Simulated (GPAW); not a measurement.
**Cost against accuracy in the optics of GaP**

How far do the settings move the optical read-outs of GaP?

Main program and level: GPAW 26.7.0; DFT, PBE, plane-wave PAW (GPAW data sets), scalar-relativistic, RPA, optical limit.

**1. The structure**

The structure is cubic, space group F-43m (No. 216). Conventional cell: a = 5.451 Å, b = 5.451 Å, c = 5.451 Å, α = 90.00°, β = 90.00°, γ = 90.00°. Ga has 4 P at 2.36 Å nearest. Nearest to P lie 4 Ga at 2.36 Å. Farther neighbours are not listed.

Coordinates:

```xyz
2
Lattice="0.0000 2.7252 2.7252 2.7252 0.0000 2.7252 2.7252 2.7252 0.0000" Properties=species:S:1:pos:R:3 pbc="T T T"
Ga    0.0000    0.0000    0.0000
P     4.0879    4.0879    4.0879
```

**2. Dielectric function, RPA**

Transitions between filled and empty bands, summed over the zone, give the optical response, so mesh, band count and broadening shape it.

The induced potential is part of this response.

File df.py:

```python
from gpaw.response.df import DielectricFunction

df = DielectricFunction('full.gpw', frequencies={'type': 'nonlinear', 'domega0': 0.03, 'omega2': 8},
                        ecut=50,
                        eta=0.15,
                        nbands=25,
                        txt='df.txt')
for direction in ['x']:
    df.get_dielectric_function(xc='RPA', direction=direction, filename=f'df_{direction}.csv')
```

Run with:

```bash
OMP_NUM_THREADS=1 python df.py
```

Numbers of over 12 decimals in the logs are rounded to 6 here.

The log of the run:

```text
Using integrator: PointIntegrator
NonLinearFrequencyDescriptor(from 0.000 to 43.870 eV, 448 points)
Nonperiodic BCs:  [False False False]
Using integrator: PointIntegrator
NonLinearFrequencyDescriptor(from 0.000 to 43.870 eV, 448 points)
Nonperiodic BCs:  [False False False]

Calculating chi0 body with:
    Ground state adapter containing:
    Number of spins: 1
    Number of kpoints: 1331
    Number of irreducible kpoints: 56
    Number of completely occupied states: 4
    Number of partially occupied states: 4

    Linear response parametrization:
    q_c: [0.0, 0.0, 0.0]
[...]
Calculating chi0 optical extensions with:
    Ground state adapter containing:
    Number of spins: 1
    Number of kpoints: 1331
    Number of irreducible kpoints: 56
    Number of completely occupied states: 4
    Number of partially occupied states: 4

    Linear response parametrization:
    Number of frequency points: 448
    Planewave cutoff: 50.0
    Number of bands: 25
    Number of planewaves: 27
    Broadening (eta): 0.15
Integrating chi0 head and wings.

Symmetries of q_c:
    Direct symmetries (Uq -> q): 24
    Indirect symmetries (TUq -> q): 24
In total 48 allowed symmetries.

56 groups of equivalent kpoints. 95.792637% reduction.

Integral kind: spectral function wings
```

The job ended after 4 s (1 thread of Arm Neoverse V1, shared host; peak memory 0.21 GiB).

This step gave:

| Item | Value |
| --- | --- |
| electronic dielectric constant ε∞, mean over x, y and z (by symmetry where fewer were run) | 9.723 |
| main peak of Im epsilon, first axis | 4.466 eV |

The Im ε, E ∥ x has structure finer than the step of the table below, so its rows give means over 0.5 eV, whole bins alone (the curve runs from 0 to 14.0 eV). Peaks (eV: height): 4.47: 26.2, 5.32: 16.8.

Values under the direct gap are tails of Lorentzian lines. The Im ε, E ∥ x by photon energy; means over each step:

```csv
photon energy (eV),"Im ε, E ∥ x"
0.5,0.0861
1.0,0.204
1.5,0.495
2.0,1.29
2.5,4.10
3.0,8.90
3.5,10.3
4.0,13.8
4.5,20.8
5.0,11.9
5.5,13.5
6.0,8.01
6.5,5.44
7.0,4.96
7.5,3.91
8.0,2.79
8.5,2.47
9.0,1.92
9.5,2.06
10.0,1.62
10.5,1.43
11.0,1.23
11.5,0.922
12.0,0.880
12.5,0.676
13.0,0.639
13.5,0.543
```

**3. Scissors of 0.4 eV**

The gap is opened by hand; the transitions move up and the static response falls.

df.py, as its differences from that of step 2:

```diff
@@ -6,2 +6,3 @@
                         nbands=25,
+                        eshift=0.4,
                         txt='df.txt')
```

Run with:

```bash
OMP_NUM_THREADS=1 python df.py
```

The log of the run:

```text
Using integrator: PointIntegrator
NonLinearFrequencyDescriptor(from 0.000 to 43.870 eV, 448 points)
Nonperiodic BCs:  [False False False]
Using integrator: PointIntegrator
NonLinearFrequencyDescriptor(from 0.000 to 43.870 eV, 448 points)
Nonperiodic BCs:  [False False False]

Calculating chi0 body with:
    Ground state adapter containing:
    Number of spins: 1
    Number of kpoints: 1331
    Number of irreducible kpoints: 56
    Number of completely occupied states: 4
    Number of partially occupied states: 4

    Linear response parametrization:
    q_c: [0.0, 0.0, 0.0]
[...]
Calculating chi0 optical extensions with:
    Ground state adapter containing:
    Number of spins: 1
    Number of kpoints: 1331
    Number of irreducible kpoints: 56
    Number of completely occupied states: 4
    Number of partially occupied states: 4

    Linear response parametrization:
    Number of frequency points: 448
    Planewave cutoff: 50.0
    Number of bands: 25
    Number of planewaves: 27
    Broadening (eta): 0.15
Integrating chi0 head and wings.

Symmetries of q_c:
    Direct symmetries (Uq -> q): 24
    Indirect symmetries (TUq -> q): 24
In total 48 allowed symmetries.

56 groups of equivalent kpoints. 95.792637% reduction.

Integral kind: spectral function wings
```

Elapsed: 4 s, on 1 thread; peak memory 0.21 GiB.

Numbers from this step:

```
electronic dielectric constant ε∞, mean over x, y and z (by symmetry where fewer were run) : 8.998
main peak of Im epsilon, first axis                                                        : 4.868 eV
```

The runs together. The Im ε by photon energy; read off at these points:

```csv
photon energy (eV),base run,scissors of 0.4 eV
0.000,0,0
0.250,0.0410,0.0296
0.500,0.0850,0.0609
0.750,0.136,0.0954
1.000,0.200,0.136
1.250,0.290,0.187
1.500,0.448,0.255
1.750,0.911,0.361
2.000,1.31,0.582
2.250,1.59,1.30
2.500,4.13,1.27
2.750,7.85,2.22
2.859,10.7,3.51
3.000,8.64,5.19
3.250,8.97,10.6
3.500,9.83,7.63
3.750,12.5,9.56
4.000,12.6,10.7
4.250,19.1,12.8
4.500,25.6,13.8
4.750,11.6,22.9
4.887,10.2,26.2
5.000,11.2,19.7
5.250,16.0,10.3
5.318,16.8,10.5
5.500,13.6,12.4
5.715,10.1,16.8
5.750,10.0,16.5
6.000,8.02,11.7
6.250,5.61,10.1
6.500,5.48,6.51
6.750,5.37,5.45
7.000,4.78,5.44
7.250,4.89,5.25
7.500,3.67,4.73
7.750,3.19,4.58
8.000,2.67,3.55
8.250,2.85,2.87
8.500,2.40,2.70
8.750,2.22,2.75
9.000,1.79,2.31
9.250,1.94,2.08
9.500,2.14,1.81
9.750,1.92,2.06
10.000,1.59,2.11
10.250,1.39,1.82
10.500,1.44,1.49
10.750,1.49,1.42
11.000,1.21,1.46
11.250,0.889,1.54
11.500,0.931,1.04
11.750,0.942,0.885
12.000,0.894,0.966
12.250,0.808,0.919
12.500,0.625,0.863
12.750,0.660,0.768
13.000,0.646,0.608
13.250,0.567,0.700
13.500,0.540,0.614
13.750,0.521,0.564
```

ε∞ goes from 9.72 to 9.00 and the main peak goes from 4.47 to 4.87 eV, at about the same cost.

**4. Scissors of 0.8 eV**

A scissors shift moves all empty bands up rigidly, as a cheap stand-in for the quasiparticle correction.

df.py, as its differences from that of step 3:

```diff
@@ -6,3 +6,3 @@
                         nbands=25,
-                        eshift=0.4,
+                        eshift=0.8,
                         txt='df.txt')
```

Run with:

```bash
OMP_NUM_THREADS=1 python df.py
```

The log of the run:

```text
Using integrator: PointIntegrator
NonLinearFrequencyDescriptor(from 0.000 to 43.870 eV, 448 points)
Nonperiodic BCs:  [False False False]
Using integrator: PointIntegrator
NonLinearFrequencyDescriptor(from 0.000 to 43.870 eV, 448 points)
Nonperiodic BCs:  [False False False]

Calculating chi0 body with:
    Ground state adapter containing:
    Number of spins: 1
    Number of kpoints: 1331
    Number of irreducible kpoints: 56
    Number of completely occupied states: 4
    Number of partially occupied states: 4

    Linear response parametrization:
    q_c: [0.0, 0.0, 0.0]
[...]
Calculating chi0 optical extensions with:
    Ground state adapter containing:
    Number of spins: 1
    Number of kpoints: 1331
    Number of irreducible kpoints: 56
    Number of completely occupied states: 4
    Number of partially occupied states: 4

    Linear response parametrization:
    Number of frequency points: 448
    Planewave cutoff: 50.0
    Number of bands: 25
    Number of planewaves: 27
    Broadening (eta): 0.15
Integrating chi0 head and wings.

Symmetries of q_c:
    Direct symmetries (Uq -> q): 24
    Indirect symmetries (TUq -> q): 24
In total 48 allowed symmetries.

56 groups of equivalent kpoints. 95.792637% reduction.

Integral kind: spectral function wings
```

Run time: 4 s. Hardware: 1 thread; peak memory 0.21 GiB.

Numbers from this step:

| Quantity | Value |
| --- | --- |
| electronic dielectric constant ε∞, mean over x, y and z (by symmetry where fewer were run) | 8.395 |
| main peak of Im epsilon, first axis | 5.266 eV |

The Im ε has structure finer than the step of the table below, so its rows give means over 0.5 eV, whole bins alone (the curve runs from 0 to 14.0 eV). Peaks (eV: height): base run 4.47: 26.2, 5.32: 16.8; scissors of 0.8 eV 5.27: 26.3, 6.12: 16.9.

The runs together. The Im ε by photon energy; means over each step:

```csv
photon energy (eV),base run,scissors of 0.8 eV
0.5,0.0861,0.0459
1.0,0.204,0.0999
1.5,0.495,0.176
2.0,1.29,0.315
2.5,4.10,0.881
3.0,8.90,1.75
3.5,10.3,7.14
4.0,13.8,8.78
4.5,20.8,11.6
5.0,11.9,17.9
5.5,13.5,16.0
6.0,8.01,14.2
6.5,5.44,11.1
7.0,4.96,6.32
7.5,3.91,5.38
8.0,2.79,4.71
8.5,2.47,3.31
9.0,1.92,2.75
9.5,2.06,2.24
10.0,1.62,1.94
10.5,1.43,1.99
11.0,1.23,1.48
11.5,0.922,1.48
12.0,0.880,1.01
12.5,0.676,0.950
13.0,0.639,0.828
13.5,0.543,0.660
```

ε∞ goes from 9.72 to 8.40 and the main peak goes from 4.47 to 5.27 eV, at about the same cost.

**5. Scissors of 1.2 eV**

df.py, as its differences from that of step 4:

```diff
@@ -6,3 +6,3 @@
                         nbands=25,
-                        eshift=0.8,
+                        eshift=1.2,
                         txt='df.txt')
```

Run with:

```bash
OMP_NUM_THREADS=1 python df.py
```

The log of the run:

```text
Using integrator: PointIntegrator
NonLinearFrequencyDescriptor(from 0.000 to 43.870 eV, 448 points)
Nonperiodic BCs:  [False False False]
Using integrator: PointIntegrator
NonLinearFrequencyDescriptor(from 0.000 to 43.870 eV, 448 points)
Nonperiodic BCs:  [False False False]

Calculating chi0 body with:
    Ground state adapter containing:
    Number of spins: 1
    Number of kpoints: 1331
    Number of irreducible kpoints: 56
    Number of completely occupied states: 4
    Number of partially occupied states: 4

    Linear response parametrization:
    q_c: [0.0, 0.0, 0.0]
[...]
Calculating chi0 optical extensions with:
    Ground state adapter containing:
    Number of spins: 1
    Number of kpoints: 1331
    Number of irreducible kpoints: 56
    Number of completely occupied states: 4
    Number of partially occupied states: 4

    Linear response parametrization:
    Number of frequency points: 448
    Planewave cutoff: 50.0
    Number of bands: 25
    Number of planewaves: 27
    Broadening (eta): 0.15
Integrating chi0 head and wings.

Symmetries of q_c:
    Direct symmetries (Uq -> q): 24
    Indirect symmetries (TUq -> q): 24
In total 48 allowed symmetries.

56 groups of equivalent kpoints. 95.792637% reduction.

Integral kind: spectral function wings
```

The job ended after 4 s (1 thread; peak memory 0.21 GiB).

Numbers from this step:

- electronic dielectric constant ε∞, mean over x, y and z (by symmetry where fewer were run): 7.885
- main peak of Im epsilon, first axis: 5.665 eV

The Im ε has structure finer than the step of the table below, so its rows give means over 0.5 eV, whole bins alone (the curve runs from 0 to 14.0 eV). Peaks (eV: height): base run 4.47: 26.2, 5.32: 16.8; scissors of 1.2 eV 5.66: 26.3, 6.49: 16.8.

The runs together. Im ε against photon energy; means over each step:

```csv
photon energy (eV),base run,scissors of 1.2 eV
0.5,0.0861,0.0354
1.0,0.204,0.0758
1.5,0.495,0.128
2.0,1.29,0.209
2.5,4.10,0.374
3.0,8.90,1.06
3.5,10.3,2.32
4.0,13.8,8.07
4.5,20.8,9.03
5.0,11.9,12.2
5.5,13.5,20.4
6.0,8.01,13.3
6.5,5.44,14.7
7.0,4.96,10.0
7.5,3.91,5.82
8.0,2.79,5.26
8.5,2.47,4.52
9.0,1.92,3.12
9.5,2.06,2.71
10.0,1.62,2.13
10.5,1.43,2.02
11.0,1.23,1.89
11.5,0.922,1.46
12.0,0.880,1.45
12.5,0.676,0.957
13.0,0.639,0.950
13.5,0.543,0.782
```

ε∞ goes from 9.72 to 7.88 and the main peak goes from 4.47 to 5.67 eV, at about the same cost.

**6. Scissors of 1.6 eV**

df.py, as its differences from that of step 5:

```diff
@@ -6,3 +6,3 @@
                         nbands=25,
-                        eshift=1.2,
+                        eshift=1.6,
                         txt='df.txt')
```

Run with:

```bash
OMP_NUM_THREADS=1 python df.py
```

The log of the run:

```text
Using integrator: PointIntegrator
NonLinearFrequencyDescriptor(from 0.000 to 43.870 eV, 448 points)
Nonperiodic BCs:  [False False False]
Using integrator: PointIntegrator
NonLinearFrequencyDescriptor(from 0.000 to 43.870 eV, 448 points)
Nonperiodic BCs:  [False False False]

Calculating chi0 body with:
    Ground state adapter containing:
    Number of spins: 1
    Number of kpoints: 1331
    Number of irreducible kpoints: 56
    Number of completely occupied states: 4
    Number of partially occupied states: 4

    Linear response parametrization:
    q_c: [0.0, 0.0, 0.0]
[...]
Calculating chi0 optical extensions with:
    Ground state adapter containing:
    Number of spins: 1
    Number of kpoints: 1331
    Number of irreducible kpoints: 56
    Number of completely occupied states: 4
    Number of partially occupied states: 4

    Linear response parametrization:
    Number of frequency points: 448
    Planewave cutoff: 50.0
    Number of bands: 25
    Number of planewaves: 27
    Broadening (eta): 0.15
Integrating chi0 head and wings.

Symmetries of q_c:
    Direct symmetries (Uq -> q): 24
    Indirect symmetries (TUq -> q): 24
In total 48 allowed symmetries.

56 groups of equivalent kpoints. 95.792637% reduction.

Integral kind: spectral function wings
```

Run time: 4 s. Hardware: 1 thread; peak memory 0.21 GiB.

This step gave:

| Item | Value |
| --- | --- |
| electronic dielectric constant ε∞, mean over x, y and z (by symmetry where fewer were run) | 7.443 |
| main peak of Im epsilon, first axis | 6.065 eV |

The Im ε has structure finer than the step of the table below, so its rows give means over 0.5 eV, whole bins alone (the curve runs from 0 to 14.0 eV). Peaks (eV: height): base run 4.47: 26.2, 5.32: 16.8; scissors of 1.6 eV 6.07: 26.3, 6.93: 16.9.

The runs together. Table of Im ε by photon energy; means over each step:

```csv
photon energy (eV),base run,scissors of 1.6 eV
0.5,0.0861,0.0280
1.0,0.204,0.0593
1.5,0.495,0.0980
2.0,1.29,0.152
2.5,4.10,0.240
3.0,8.90,0.447
3.5,10.3,1.20
4.0,13.8,3.11
4.5,20.8,8.58
5.0,11.9,9.65
5.5,13.5,12.8
6.0,8.01,21.6
6.5,5.44,11.8
7.0,4.96,14.5
7.5,3.91,9.02
8.0,2.79,5.61
8.5,2.47,5.15
9.0,1.92,4.29
9.5,2.06,2.96
10.0,1.62,2.64
10.5,1.43,2.04
11.0,1.23,2.09
11.5,0.922,1.78
12.0,0.880,1.46
12.5,0.676,1.38
13.0,0.639,0.946
13.5,0.543,0.936
```

ε∞ goes from 9.72 to 7.44 and the main peak goes from 4.47 to 6.07 eV, at about the same cost.

**7. Scissors of 2 eV**

df.py, as its differences from that of step 6:

```diff
@@ -6,3 +6,3 @@
                         nbands=25,
-                        eshift=1.6,
+                        eshift=2.0,
                         txt='df.txt')
```

Run with:

```bash
OMP_NUM_THREADS=1 python df.py
```

The log of the run:

```text
Using integrator: PointIntegrator
NonLinearFrequencyDescriptor(from 0.000 to 43.870 eV, 448 points)
Nonperiodic BCs:  [False False False]
Using integrator: PointIntegrator
NonLinearFrequencyDescriptor(from 0.000 to 43.870 eV, 448 points)
Nonperiodic BCs:  [False False False]

Calculating chi0 body with:
    Ground state adapter containing:
    Number of spins: 1
    Number of kpoints: 1331
    Number of irreducible kpoints: 56
    Number of completely occupied states: 4
    Number of partially occupied states: 4

    Linear response parametrization:
    q_c: [0.0, 0.0, 0.0]
[...]
Calculating chi0 optical extensions with:
    Ground state adapter containing:
    Number of spins: 1
    Number of kpoints: 1331
    Number of irreducible kpoints: 56
    Number of completely occupied states: 4
    Number of partially occupied states: 4

    Linear response parametrization:
    Number of frequency points: 448
    Planewave cutoff: 50.0
    Number of bands: 25
    Number of planewaves: 27
    Broadening (eta): 0.15
Integrating chi0 head and wings.

Symmetries of q_c:
    Direct symmetries (Uq -> q): 24
    Indirect symmetries (TUq -> q): 24
In total 48 allowed symmetries.

56 groups of equivalent kpoints. 95.792637% reduction.

Integral kind: spectral function wings
```

Run time: 4 s. Hardware: 1 thread; peak memory 0.21 GiB.

Read-outs, printed or worked out from the files:

```
electronic dielectric constant ε∞, mean over x, y and z (by symmetry where fewer were run) : 7.059
main peak of Im epsilon, first axis                                                        : 6.468 eV
```

The Im ε has structure finer than the step of the table below, so its rows give means over 0.25 eV, whole bins alone (the curve runs from 0 to 14.0 eV). Peaks (eV: height): base run 4.470: 26.2, 5.318: 16.8; scissors of 2 eV 6.494: 26.1, 7.323: 16.9.

The runs together. The Im ε by photon energy; means over each step:

```csv
photon energy (eV),base run,scissors of 2 eV
0.25,0.0412,0.0112
0.50,0.0853,0.0226
0.75,0.136,0.0345
1.00,0.201,0.0473
1.25,0.292,0.0613
1.50,0.458,0.0768
1.75,0.941,0.0947
2.00,1.32,0.116
2.25,1.68,0.141
2.50,4.02,0.172
2.75,7.99,0.213
3.00,8.86,0.269
3.25,8.82,0.353
3.50,10.0,0.513
3.75,12.2,0.991
4.00,12.9,1.36
4.25,19.1,1.73
4.50,23.7,4.07
4.75,12.5,8.05
5.00,11.3,8.92
5.25,15.5,8.89
5.50,13.6,10.1
5.75,10.2,12.3
6.00,8.07,13.0
6.25,5.68,19.2
6.50,5.45,23.8
6.75,5.34,12.7
7.00,4.85,11.4
7.25,4.77,15.5
7.50,3.79,13.8
7.75,3.17,10.4
8.00,2.70,8.19
8.25,2.78,5.79
8.50,2.43,5.54
8.75,2.19,5.43
9.00,1.84,4.96
9.25,1.94,4.85
9.50,2.11,3.89
9.75,1.92,3.25
10.00,1.60,2.77
10.25,1.41,2.85
10.50,1.43,2.50
10.75,1.49,2.25
11.00,1.22,1.90
11.25,0.911,2.00
11.50,0.927,2.17
11.75,0.939,1.99
12.00,0.886,1.66
12.25,0.800,1.46
12.50,0.649,1.49
12.75,0.655,1.53
13.00,0.646,1.28
13.25,0.573,0.953
13.50,0.542,0.961
13.75,0.516,0.974
```

ε∞ goes from 9.72 to 7.06 and the main peak goes from 4.47 to 6.47 eV, at about the same cost.

**8. Runs side by side**

Times are for 1 thread of Arm Neoverse V1, shared host. The series side by side:

```csv
no.,run,"electronic dielectric constant ε∞, mean over x, y and z (by symmetry where fewer were run)","main peak of Im epsilon, first axis (eV)",time,memory (GiB)
1,"dielectric function, RPA",9.723,4.466,4 s,0.21
2,scissors of 0.4 eV,8.998,4.868,4 s,0.21
3,scissors of 0.8 eV,8.395,5.266,4 s,0.21
4,scissors of 1.2 eV,7.885,5.665,4 s,0.21
5,scissors of 1.6 eV,7.443,6.065,4 s,0.21
6,scissors of 2 eV,7.059,6.468,4 s,0.21
```

**9. Results**

| Quantity | Value |
| --- | --- |
| electronic dielectric constant ε∞, mean over x, y and z (by symmetry where fewer were run) (RPA) | 9.72 |
| main peak of Im epsilon, first axis | 4.47 eV |

In words: ε∞ moves most in “scissors of 2 eV” (-27 %), “scissors of 1.6 eV” (-23 %) and “scissors of 1.2 eV” (-19 %). Local fields change the static value along x from 10.66 to 9.72 (-9 %). Across the runs of step 8 the electronic dielectric constant ε∞, mean over x, y and z (by symmetry where fewer were run) runs from 7.06 (scissors of 2 eV) to 9.72 (dielectric function, RPA). Excitons and phonon-assisted transitions are missing; PBE gaps are as a rule too small, which pulls the onset down and ε∞ up. The sum runs over mesh points, so small or evenly spaced maxima can still be ripples of the mesh.

[Machine, clock and banner lines and Python warnings are left out of the logs.]

[Logs are printed without paths, hosts, clocks, repeated set-up lines and the standing remarks that a program may print on its own settings, such as how far it seeks lower states.]

[Hosts, paths, dates, database ids (printed as entryN), source tags and the programs' standing remarks are cut or masked in the printed files.]
